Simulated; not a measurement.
# K2PtBr6 (Fm-3m): from the cell to its phonons

Task: relax K2PtBr6 (Fm-3m), then find its harmonic phonons.

Method: DFT PBEsol, scalar-relativistic, plane waves, PAW.

Experimental background.

For K2PtBr6, cubic (commercial powder), “Vibrational Spectroscopy of Hexahalo Complexes” (2022, pmc:9171826) gives, by Raman and INS: Raman mode (nu5 T2g Br-Pt-Br bend) 112 cm⁻¹ [table combines Raman and INS; temperature not stated for this value]; Raman mode (nu2 Eg Pt-Br stretch) 206 cm⁻¹ [table combines Raman and INS; temperature not stated for this value]; Raman mode (nu1 A1g symmetric Pt-Br stretch) 223 cm⁻¹ [table combines Raman and INS; temperature not stated for this value].

The database entry behind the starting cell is an old determination (1931), so it need not match the best structure at ambient conditions.

## 1. The starting structure

The structure is cubic, space group Fm-3m (No. 225). Conventional cell: a = 10.350 Å, b = 10.350 Å, c = 10.350 Å, α = 90.00°, β = 90.00°, γ = 90.00°. Nearest to K lie 12 Br at 3.66 Å. Nearest to Pt lie 6 Br at 2.48 Å. Br has 1 Pt at 2.48 Å and 4 K at 3.66 Å nearest. Farther neighbours and most contacts between anions are not listed.

## 2. Bringing the structure to rest

The cell and atoms are relaxed, since residual forces and stress would shift the frequencies.

Input file input.yaml:

```yaml
crystal:
  lattice:
    - [0.0, 5.175, 5.175]
    - [5.175, 0.0, 5.175]
    - [5.175, 5.175, 0.0]
  atoms:
    - { symbol: K, position: [0.25, 0.25, 0.25] }
    - { symbol: K, position: [0.75, 0.75, 0.75] }
    - { symbol: Pt, position: [0.0, 0.0, 0.0] }
    - { symbol: Br, position: [0.76, 0.24, 0.24] }
    - { symbol: Br, position: [0.24, 0.76, 0.24] }
    - { symbol: Br, position: [0.24, 0.76, 0.76] }
    - { symbol: Br, position: [0.76, 0.24, 0.76] }
    - { symbol: Br, position: [0.24, 0.24, 0.76] }
    - { symbol: Br, position: [0.76, 0.76, 0.24] }
kpoints:
  mp_grid: { grid: [4, 4, 4] }
hamiltonian:
  xc: pbesol
scf:
  occupations: { method: gaussian, width: 0.02 }
output:
  forces: true
  stress: true
  eigenvalues: true
relax:
  adjacent_minimum: "off"
  f_tol: 0.005
  max_steps: 80
  cell: { stress_tol: 0.05 }
```

Run with:

```console
dft run input.yaml --threads 16 --pin off --max-ram 61440MiB --backend cuda --events-out ev --progress --plain --runs-dir out
```

Numbers of over 12 decimals in the logs are rounded to 6 here.

Output:

```text
Engine: dft, aarch64-unknown-linux-gnu
Pseudopotentials: kind: paw
Pseudopotential: K, paw, valence charge 9, recommended cutoff 420 eV (normal), K.paw
Pseudopotential: Pt, paw, valence charge 18, recommended cutoff 420 eV (normal), Pt.paw
Pseudopotential: Br, paw, valence charge 7, recommended cutoff 420 eV (normal), Br.paw
Functional definition: PBEsol
  exchange = pbesol_x
  correlation = pbesol_c
device memory: the entry about to start is reckoned to put 13.8 GiB on a device that reports 182.5 GiB free
GPU FFT provider: cuFFT
GPU libraries: cuBLAS 13.8.1, cuFFT 12.4.0, cuSOLVER 12.3.2
GPU matrix products: emulated (plane waves: as basis.precision tells), large ones in fixed point in workspaces of 1.00 GiB
Crystal: 9 atoms, lattice volume = 277.179 Å³
Basis set: ecut = 420 eV, 5521 PW (Γ), exchange–correlation on 100×100×100 points (8 copies of the dense FFT grid, shifted against one another)
Bands: 48, of which v1, the nominal top of the filled ones, is band 39 counted from 1 (38 counted from 0)
Symmetry: 48 space group operations
Space group: Fm-3m (ITA 225), of the structure as read, at distance tolerance 6.5e-5 Å
k-points: 8 of 64
Non-local potential: K, projectors of the file, l = 0: 3, l = 1: 2, l = 2: 2
Non-local potential: Pt, projectors of the file, l = 0: 3, l = 1: 2, l = 2: 2, l = 3: 1
Non-local potential: Br, projectors of the file, l = 0: 2, l = 1: 2, l = 2: 2
PAW form: soft (Blöchl's): semilocal exchange-correlation on the pseudo side does not see the compensation charge
PAW frozen core: K, regenerated for the run's functional, and the local potential with it (the file was generated under x = pbe(κ = 0.804, μ = 0.219515), c = pbe(β = 0.066725))
PAW frozen core: Pt, regenerated for the run's functional, and the local potential with it (the file was generated under x = pbe(κ = 0.804, μ = 0.219515), c = pbe(β = 0.066725))
PAW frozen core: Br, regenerated for the run's functional, and the local potential with it (the file was generated under x = pbe(κ = 0.804, μ = 0.219515), c = pbe(β = 0.066725))
PAW one-centre angular grid: K, 110 points (default); XC on 64 Gauss nodes
PAW one-centre angular grid: Pt, 590 points (default); XC on 64 Gauss nodes
PAW one-centre angular grid: Br, 110 points (default); XC on 64 Gauss nodes
Initial density: superposition of atomic densities (neutral atoms: chi_scale 0, normalization atom), corrected by the library's trained network
Initial wavefunctions: pseudopotential atomic-orbital guess
GPU buffer pool allocated for 125000 grid points (all kernels)
GPU transforms: local potential and band sums: pruned to the plane-wave sphere, on 50×50×50
Functional: x = pbesol(κ = 0.804, μ = 0.123457), c = pbesol(β = 0.046)
SCF iter   1: F=—  HF=-31843.636710 eV  |F-HF|=—  |Δ(HF+E_count)|=         —  Δρ=2.10e-3  dr2=1.32e-2  ethr=1.77e-3  ⟨swp⟩=10.9  Hψ=1914  notcnv=0
preconditioner: auto → Resta (q_TF=auto, 2.209 Å⁻¹)  ε∞=3.4  [insulator: Δε(μ)=0.968 eV  Ē_g=11.592 eV  σ=0.020 eV  W_gap=1.00  n_scr=58 (ndim 8)  ℏωp=18.1 eV  f_vac=0.025  D(μ)=0.00/eV (n_scr^D=0)  ε∞_Penn≈3.4]
SCF iter   2: F=—  HF=-31843.643761 eV  |F-HF|=—  |Δ(HF+E_count)|=   7.05e-3  Δρ=1.20e-3  dr2=4.02e-3  ethr=1.69e-5  ⟨swp⟩=3.1  Hψ=939  notcnv=0  defer=31
SCF iter   3: F=—  HF=-31843.643680 eV  |F-HF|=—  |Δ(HF+E_count)|=   8.14e-5  Δρ=3.02e-4  dr2=2.32e-4  ethr=5.15e-6  ⟨swp⟩=2.0  Hψ=643  notcnv=0  defer=31
SCF iter   4: F=—  HF=-31843.643676 eV  |F-HF|=—  |Δ(HF+E_count)|=   3.59e-6  Δρ=1.07e-4  dr2=4.10e-5  ethr=2.98e-7  ⟨swp⟩=2.0  Hψ=634  notcnv=0  defer=31
SCF iter   5: F=—  HF=-31843.643452 eV  |F-HF|=—  |Δ(HF+E_count)|=   2.25e-4  Δρ=9.29e-5  dr2=4.49e-5  ethr=5.26e-8  ⟨swp⟩=2.1  Hψ=606  notcnv=0  defer=31
SCF iter   6: F=—  HF=-31843.643447 eV  |F-HF|=—  |Δ(HF+E_count)|=   5.19e-6  Δρ=2.46e-5  dr2=4.31e-6  ethr=5.26e-8  ⟨swp⟩=2.0  Hψ=500  notcnv=0  defer=31
SCF iter   7: F=-31843.643447 eV  HF=-31843.643447 eV  |F-HF|=6.35e-8  |Δ(HF+E_count)|=   1.33e-7  Δρ=4.10e-6  dr2=9.25e-8  ethr=1.28e-10  ⟨swp⟩=11.8  Hψ=2206  notcnv=0
SCF 1 converged in 7 iterations: F = -31843.643447 eV  dr2 = 9.25e-8
  greatest PAW one-centre occupation: 1.000 electrons in one spin orbital (limit 2), on the Pt atom at site 2 (counted from 0), in its partial waves of l = 0
relax step   1: F+E_penalty+E_count = -31843.64344673 eV  Δ(F+E_penalty+E_count) = +0.000e0 eV  max|allowed force component| = 1.664e-1 eV/Å  Δτ_max = 0.0000 Å  P = -0.823 GPa  Ω = 277.179 Å³  (7 SCF iters, dr2 threshold 1.00e-7 eV, accepted)
device memory: the entry about to start is reckoned to put 13.8 GiB on a device that reports 182.5 GiB free
GPU FFT provider: cuFFT
GPU libraries: cuBLAS 13.8.1, cuFFT 12.4.0, cuSOLVER 12.3.2
GPU matrix products: emulated (plane waves: as basis.precision tells), large ones in fixed point in workspaces of 1.00 GiB
Crystal: 9 atoms, lattice volume = 272.640 Å³
Basis set: ecut = 420 eV, 5209 PW (Γ), exchange–correlation on 100×100×100 points (8 copies of the dense FFT grid, shifted against one another)
Initial density: handed on by an earlier stage of this run
Initial wavefunctions: those handed on with the density
GPU buffer pool allocated for 125000 grid points (all kernels)
GPU transforms: local potential and band sums: pruned to the plane-wave sphere, on 50×50×50
iter 1 solved again at ethr=9.14e-6 eV; its pass at ethr=3.10e-3 eV (dr2=7.13e-3 eV) is discarded
SCF iter   1: F=—  HF=-31843.657461 eV  |F-HF|=—  |Δ(HF+E_count)|=         —  Δρ=1.05e-3  dr2=6.79e-3  ethr=9.14e-6  ⟨swp⟩=3.9  Hψ=2073  notcnv=0
preconditioner: auto → Resta (q_TF=auto, 2.215 Å⁻¹)  ε∞=3.4  [insulator: Δε(μ)=1.096 eV  Ē_g=11.694 eV  σ=0.020 eV  W_gap=1.00  n_scr=58 (ndim 8)  ℏωp=18.3 eV  f_vac=0.021  D(μ)=0.00/eV (n_scr^D=0)  ε∞_Penn≈3.4]
SCF iter   2: F=—  HF=-31843.656273 eV  |F-HF|=—  |Δ(HF+E_count)|=   1.19e-3  Δρ=6.85e-4  dr2=1.70e-3  ethr=8.70e-6  ⟨swp⟩=2.0  Hψ=583  notcnv=0
SCF iter   3: F=—  HF=-31843.655956 eV  |F-HF|=—  |Δ(HF+E_count)|=   3.17e-4  Δρ=2.80e-4  dr2=4.23e-4  ethr=2.18e-6  ⟨swp⟩=2.0  Hψ=613  notcnv=0
SCF iter   4: F=—  HF=-31843.655536 eV  |F-HF|=—  |Δ(HF+E_count)|=   4.20e-4  Δρ=6.76e-5  dr2=3.69e-5  ethr=5.42e-7  ⟨swp⟩=2.6  Hψ=634  notcnv=0
SCF iter   5: F=—  HF=-31843.655525 eV  |F-HF|=—  |Δ(HF+E_count)|=   1.15e-5  Δρ=1.26e-5  dr2=1.05e-6  ethr=4.73e-8  ⟨swp⟩=2.0  Hψ=555  notcnv=0
SCF iter   6: F=-31843.655525 eV  HF=-31843.655525 eV  |F-HF|=7.08e-8  |Δ(HF+E_count)|=   3.96e-7  Δρ=3.53e-6  dr2=4.64e-8  ethr=1.15e-9  ⟨swp⟩=11.6  Hψ=1861  notcnv=0
SCF 2 converged in 6 iterations: F = -31843.655525 eV  dr2 = 4.64e-8
[...]
iter 1 solved again at ethr=4.70e-6 eV; its pass at ethr=3.10e-3 eV (dr2=3.67e-3 eV) is discarded
SCF iter   1: F=—  HF=-31843.663017 eV  |F-HF|=—  |Δ(HF+E_count)|=         —  Δρ=1.34e-3  dr2=3.80e-3  ethr=4.70e-6  ⟨swp⟩=3.5  Hψ=2100  notcnv=0
preconditioner: auto → Resta (q_TF=auto, 2.220 Å⁻¹)  ε∞=3.5  [insulator: Δε(μ)=0.979 eV  Ē_g=11.693 eV  σ=0.020 eV  W_gap=1.00  n_scr=58 (ndim 8)  ℏωp=18.4 eV  f_vac=0.018  D(μ)=0.00/eV (n_scr^D=0)  ε∞_Penn≈3.5]
SCF iter   2: F=—  HF=-31843.662056 eV  |F-HF|=—  |Δ(HF+E_count)|=   9.61e-4  Δρ=7.46e-4  dr2=1.28e-3  ethr=4.70e-6  ⟨swp⟩=1.1  Hψ=399  notcnv=0
SCF iter   3: F=—  HF=-31843.661777 eV  |F-HF|=—  |Δ(HF+E_count)|=   2.80e-4  Δρ=4.33e-4  dr2=9.67e-4  ethr=1.64e-6  ⟨swp⟩=2.0  Hψ=531  notcnv=0
SCF iter   4: F=—  HF=-31843.661619 eV  |F-HF|=—  |Δ(HF+E_count)|=   1.58e-4  Δρ=9.19e-5  dr2=3.88e-5  ethr=1.24e-6  ⟨swp⟩=2.0  Hψ=501  notcnv=0
SCF iter   5: F=—  HF=-31843.661367 eV  |F-HF|=—  |Δ(HF+E_count)|=   2.52e-4  Δρ=2.78e-5  dr2=4.56e-6  ethr=4.97e-8  ⟨swp⟩=2.1  Hψ=613  notcnv=0
SCF iter   6: F=-31843.661369 eV  HF=-31843.661369 eV  |F-HF|=1.51e-7  |Δ(HF+E_count)|=   1.49e-6  Δρ=6.34e-6  dr2=1.59e-7  ethr=1.15e-9  ⟨swp⟩=10.0  Hψ=1913  notcnv=0
SCF 3 converged in 6 iterations: F = -31843.661369 eV  dr2 = 1.59e-7
relax step   3: F+E_penalty+E_count = -31843.66136898 eV  Δ(F+E_penalty+E_count) = -5.844e-3 eV  max|allowed force component| = 6.549e-3 eV/Å  Δτ_max = 0.0208 Å  P = +0.015 GPa  Ω = 268.563 Å³  energy of the carried Pulay correction = +8.305e-4 eV  (6 SCF iters, dr2 threshold 9.00e-7 eV, accepted)
[...]
relax step   4: F+E_penalty+E_count = -31843.66137471 eV  Δ(F+E_penalty+E_count) = -5.734e-6 eV  max|allowed force component| = 2.254e-4 eV/Å  Δτ_max = 0.0021 Å  P = -0.003 GPa  Ω = 269.163 Å³  energy of the carried Pulay correction = +7.718e-4 eV  (7 SCF iters, dr2 threshold 2.68e-9 eV, accepted)
device memory: the entry about to start is reckoned to put 13.8 GiB on a device that reports 182.5 GiB free
GPU FFT provider: cuFFT
GPU libraries: cuBLAS 13.8.1, cuFFT 12.4.0, cuSOLVER 12.3.2
GPU matrix products: emulated (plane waves: as basis.precision tells), large ones in fixed point in workspaces of 1.00 GiB
Initial wavefunctions: pseudopotential atomic-orbital guess (no wavefunctions were taken with the density)
GPU buffer pool allocated for 125000 grid points (all kernels)
GPU transforms: local potential and band sums: pruned to the plane-wave sphere, on 50×50×50
iter 1 solved again at ethr=1.69e-6 eV; its pass at ethr=3.10e-3 eV (dr2=1.32e-3 eV) is discarded
SCF iter   1: F=—  HF=-31843.660811 eV  |F-HF|=—  |Δ(HF+E_count)|=         —  Δρ=2.85e-5  dr2=3.32e-7  ethr=1.69e-6  ⟨swp⟩=4.0  Hψ=3075  notcnv=0
eigensolver tolerance schedule: the retry pair's looser diagonalisation over-reported the residual by 3969.60 of it (diagonalisation noise at an unbounded share of the residual, at the tolerance the schedule requests for it); recorded, not acted on — ethr = c·dr2/N_el stays at c = 1.0e-1
preconditioner: auto → Resta (q_TF=auto, 2.219 Å⁻¹)  ε∞=3.5  [insulator: Δε(μ)=0.985 eV  Ē_g=11.691 eV  σ=0.020 eV  W_gap=1.00  n_scr=58 (ndim 8)  ℏωp=18.4 eV  f_vac=0.019  D(μ)=0.00/eV (n_scr^D=0)  ε∞_Penn≈3.5]
SCF iter   2: F=—  HF=-31843.660570 eV  |F-HF|=—  |Δ(HF+E_count)|=   2.41e-4  Δρ=1.37e-5  dr2=8.44e-8  ethr=4.26e-10  ⟨swp⟩=3.0  Hψ=951  notcnv=0
SCF iter   3: F=—  HF=-31843.660570 eV  |F-HF|=—  |Δ(HF+E_count)|=   1.18e-7  Δρ=3.45e-6  dr2=4.03e-8  ethr=1.08e-10  ⟨swp⟩=2.0  Hψ=696  notcnv=0
SCF iter   4: F=—  HF=-31843.660570 eV  |F-HF|=—  |Δ(HF+E_count)|=   2.08e-9  Δρ=1.05e-6  dr2=1.32e-9  ethr=5.17e-11  ⟨swp⟩=2.1  Hψ=519  notcnv=0
SCF iter   5: F=—  HF=-31843.660570 eV  |F-HF|=—  |Δ(HF+E_count)|=   1.19e-9  Δρ=4.04e-7  dr2=2.31e-10  ethr=1.69e-12  ⟨swp⟩=2.0  Hψ=656  notcnv=0
SCF iter   6: F=-31843.660570 eV  HF=-31843.660570 eV  |F-HF|=2.18e-11  |Δ(HF+E_count)|=  4.37e-11  Δρ=4.03e-8  dr2=3.24e-12  ethr=1.00e-12  ⟨swp⟩=7.2  Hψ=1546  notcnv=0
SCF 5 converged in 6 iterations: F = -31843.660570 eV  dr2 = 3.24e-12
relax step   5: F+E_penalty+E_count = -31843.66057028 eV  Δ(F+E_penalty+E_count) = +8.044e-4 eV  max|allowed force component| = 1.602e-4 eV/Å  Δτ_max = 0.0000 Å  P = -0.001 GPa  Ω = 269.163 Å³  stress off target by 8.86e-4 GPa  SCF on the basis re-selected at this cell (its energy is not comparable with the rows above)  (6 SCF iters)
basis re-selected at this cell: Δ(F+E_penalty+E_count) = +8.044e-4 eV, ΔP = +0.002 GPa vs the last step (what re-selecting the basis moved, of the pressure what is left beyond the Pulay correction that the steps carried, after the strain that the cell walked since its last selection, with what the two solves' SCF thresholds leave and, on support functions, any second-order correction that the steps lacked; it is no m [...]
SCF converged after 6 iterations
Free energy (F): -31843.660570 eV
Harris-Foulkes:  -31843.660570 eV  (|F-HF|=2.18e-11)
Internal energy: -31843.660570 eV  (E = F + TS)
E sigma→0 (E₀):  -31843.660570 eV
Fermi energy:    4.013688 eV
--- Per-component energies (eV) ---
  E_band       = -751.443030
  E_kinetic    = 1943.264002
  E_local      = -6311.939945  (includes V_loc(G=0)·N_el)
  E_nonlocal   = 652.425559
  E_hartree    = 2317.389415
  E_xc         = -2094.807459
  E_vxc        = -1250.768356  (∫ρ·V_xc dr)
  E_paw        = -24056.923985  (= ΣΔE_a)
  E_vpaw       = -419.203360  (= ΣTr[D̂ρ^β])
  E_aug_tail   = 0.000186  (compensation charges beyond the density's cutoff)
  E_ewald      = -4294.124717
  E_core_change = 1.056373  (= ΣΔE_core)
  E_smearing   = -0.000000  (= −TS)
  E_closure    = -0.000000  (closes the sum)
  Σ components = -31843.660570   (vs F -31843.660570, Δ=0.00e0)
--- Forces (eV/Å), atoms counted from 1 ---
  atom   1  K     -0.00000000    -0.00000000     0.00000000
  atom   2  K      0.00000000     0.00000000    -0.00000000
  atom   3  Pt    -0.00000000     0.00000000     0.00000000
  atom   4  Br    -0.00016020    -0.00000000     0.00000000
  atom   5  Br     0.00000000    -0.00016020     0.00000000
  atom   6  Br     0.00016020     0.00000000    -0.00000000
  atom   7  Br    -0.00000000     0.00016020    -0.00000000
  atom   8  Br    -0.00000000    -0.00000000    -0.00016020
  atom   9  Br     0.00000000     0.00000000     0.00016020
  max |Σ_I F_I| component: 4.73e-18 eV/Å
--- Stress (GPa, compression-positive) ---
       -0.000886      -0.000000      -0.000000
       -0.000000      -0.000886      -0.000000
       -0.000000      -0.000000      -0.000886
  P = ⅓ Tr σ = -0.0009 GPa (-0.009 kbar)
--- Band table (eV; the first three rows and the last of 8) ---
  k-point 0: bands = [... 35 lower, 3.0235, 3.5213, 3.5213, 3.5213, 5.8758, 5.8758, 7.8391, 7.9013, ... 5 higher]
  k-point 1: bands = [... 35 lower, 2.9887, 3.2449, 3.2449, 3.3702, 5.6486, 5.6486, 8.3686, 8.6762, ... 5 higher]
  k-point 2: bands = [... 35 lower, 2.9433, 2.9897, 2.9897, 3.1368, 5.4785, 5.4785, 9.2612, 9.6670, ... 5 higher]
  k-point 7: bands = [... 35 lower, 2.9928, 3.1713, 3.1713, 3.2734, 4.9216, 5.5619, 9.8606, 10.5812, ... 5 higher]
--- Relaxed structure (4 steps of the walk, 4 accepted, 1 SCFs on fresh bases) ---
  F+E_penalty+E_count = -31843.66057028 eV   max|allowed force component| = 1.602e-4 eV/Å   (the final SCF, on the basis selected at the relaxed cell)
  cell:  # Å, volume = 269.1633 Å³
    - [0, 5.124623, 5.124623]
    - [5.124623, 0, 5.124623]
    - [5.124623, 5.124623, 0]
  atoms:
    - { symbol: K, position: [0.25, 0.25, 0.25] }
    - { symbol: K, position: [0.75, 0.75, 0.75] }
    - { symbol: Pt, position: [0, 0, 0] }
    - { symbol: Br, position: [0.759215, 0.240785, 0.240785] }
    - { symbol: Br, position: [0.240785, 0.759215, 0.240785] }
    - { symbol: Br, position: [0.240785, 0.759215, 0.759215] }
    - { symbol: Br, position: [0.759215, 0.240785, 0.759215] }
    - { symbol: Br, position: [0.240785, 0.240785, 0.759215] }
    - { symbol: Br, position: [0.759215, 0.759215, 0.240785] }
```

Wall time 3 s (1 × NVIDIA GB200 with 16 threads of Arm Neoverse V2, shared host); peak memory 1.1 GiB; 8 s of CPU time.

Step by step:

| step | energy less that of the first step (eV) | largest force component (eV/Å) | pressure (GPa) | volume (Å³) |
| --- | --- | --- | --- | --- |
| 1 | 0.0000 | 0.1664 | -0.82 | 277.18 |
| 2 | -0.0121 | 0.1236 | 0.13 | 272.64 |
| 3 | -0.0179 | 0.0065 | 0.02 | 268.56 |
| 4 | -0.0179 | 0.0002 | 0.00 | 269.16 |
| 5* | -0.0171 | 0.0002 | 0.00 | 269.16 |

Relaxation steps marked * repeat the geometry before them on a plane-wave basis chosen anew for their cell, so energy and pressure can jump there.

Forces are held to the 48 operations that the run works with; a distortion that breaks them can't arise in this run.

| conventional cell, symmetrised | before | after | change |
| --- | --- | --- | --- |
| a (Å) | 10.350 | 10.249 | -1.0 % |
| b (Å) | 10.350 | 10.249 | -1.0 % |
| c (Å) | 10.350 | 10.249 | -1.0 % |
| volume (Å³/atom) | 30.80 | 29.91 | -2.9 % |

This step gave:

* pressure: -8.86e-4 GPa
* gap on the k-mesh: 0.9847 eV
* volume per atom: 29.91 Å³
* direct gap on mesh: 1.012 eV

In this step the volume went from 30.80 to 29.91 Å³/atom.

## 3. Tight relaxation

Phonons need a cell at rest on their own settings, so the relaxation is repeated with tight tolerances on forces and stress, using the mesh and the filling of the phonon run that follows.

Input file input.yaml:

```yaml
crystal:
  lattice:
    - [0.0, 5.1246232573, 5.1246232573]
    - [5.1246232573, 0.0, 5.1246232573]
    - [5.1246232573, 5.1246232573, 0.0]
  atoms:
    - { symbol: K, position: [0.25, 0.25, 0.25] }
    - { symbol: K, position: [0.75, 0.75, 0.75] }
    - { symbol: Pt, position: [0.0, 0.0, 0.0] }
    - { symbol: Br, position: [0.7592153273, 0.2407846727, 0.2407846727] }
    - { symbol: Br, position: [0.2407846727, 0.7592153273, 0.2407846727] }
    - { symbol: Br, position: [0.2407846727, 0.7592153273, 0.7592153273] }
    - { symbol: Br, position: [0.7592153273, 0.2407846727, 0.7592153273] }
    - { symbol: Br, position: [0.2407846727, 0.2407846727, 0.7592153273] }
    - { symbol: Br, position: [0.7592153273, 0.7592153273, 0.2407846727] }
kpoints:
  mp_grid: { grid: [4, 4, 4] }
hamiltonian:
  xc: pbesol
scf:
  occupations: { method: fixed }
output:
  forces: true
  stress: true
  eigenvalues: true
relax:
  adjacent_minimum: "off"
  f_tol: 0.001
  max_steps: 60
  cell: { stress_tol: 0.01 }
```

Output:

```text
[...]
GPU FFT provider: cuFFT
GPU libraries: cuBLAS 13.8.1, cuFFT 12.4.0, cuSOLVER 12.3.2
[...]
Crystal: 9 atoms, lattice volume = 269.163 Å³
Basis set: ecut = 420 eV, 5209 PW (Γ), exchange–correlation on 100×100×100 points (8 copies of the dense FFT grid, shifted against one another)
[...]
- { symbol: K, position: [0.75, 0.75, 0.75] }
    - { symbol: Pt, position: [0.0, 0.0, 0.0] }
    - { symbol: Br, position: [0.7592153273, 0.240785, 0.240785] }
    - { symbol: Br, position: [0.240785, 0.7592153273, 0.240785] }
    - { symbol: Br, position: [0.240785, 0.7592153273, 0.7592153273] }
    - { symbol: Br, position: [0.7592153273, 0.240785, 0.7592153273] }
    - { symbol: Br, position: [0.240785, 0.240785, 0.7592153273] }
    - { symbol: Br, position: [0.7592153273, 0.7592153273, 0.240785] }
[key lines of the parts left out:]
SCF converged after 9 iterations
Free energy (F): -31843.660570 eV
Fermi energy:    3.521326 eV
P = ⅓ Tr σ = -0.0009 GPa (-0.009 kbar)
```

Run time: 1.7 s. Hardware: 1 × NVIDIA GB200 with 16 threads; peak memory 1.1 GiB.

Little changed from the start: no atom moved by 0.005 Å and no cell edge by 0.1 %.

The largest force component left is 0.16 meV/Å and the pressure is -0.001 GPa, within the tolerances set. The cell now holds 29.91 Å³/atom.

(Part 1 of 2 ends here.)

[Logs are printed without paths, hosts, clocks, repeated set-up lines and the standing remarks that a program may print on its own settings, such as how far it seeks lower states.]

[Hosts, paths, dates, database ids (printed as entryN), source tags and the programs' standing remarks are cut or masked in the printed files.]
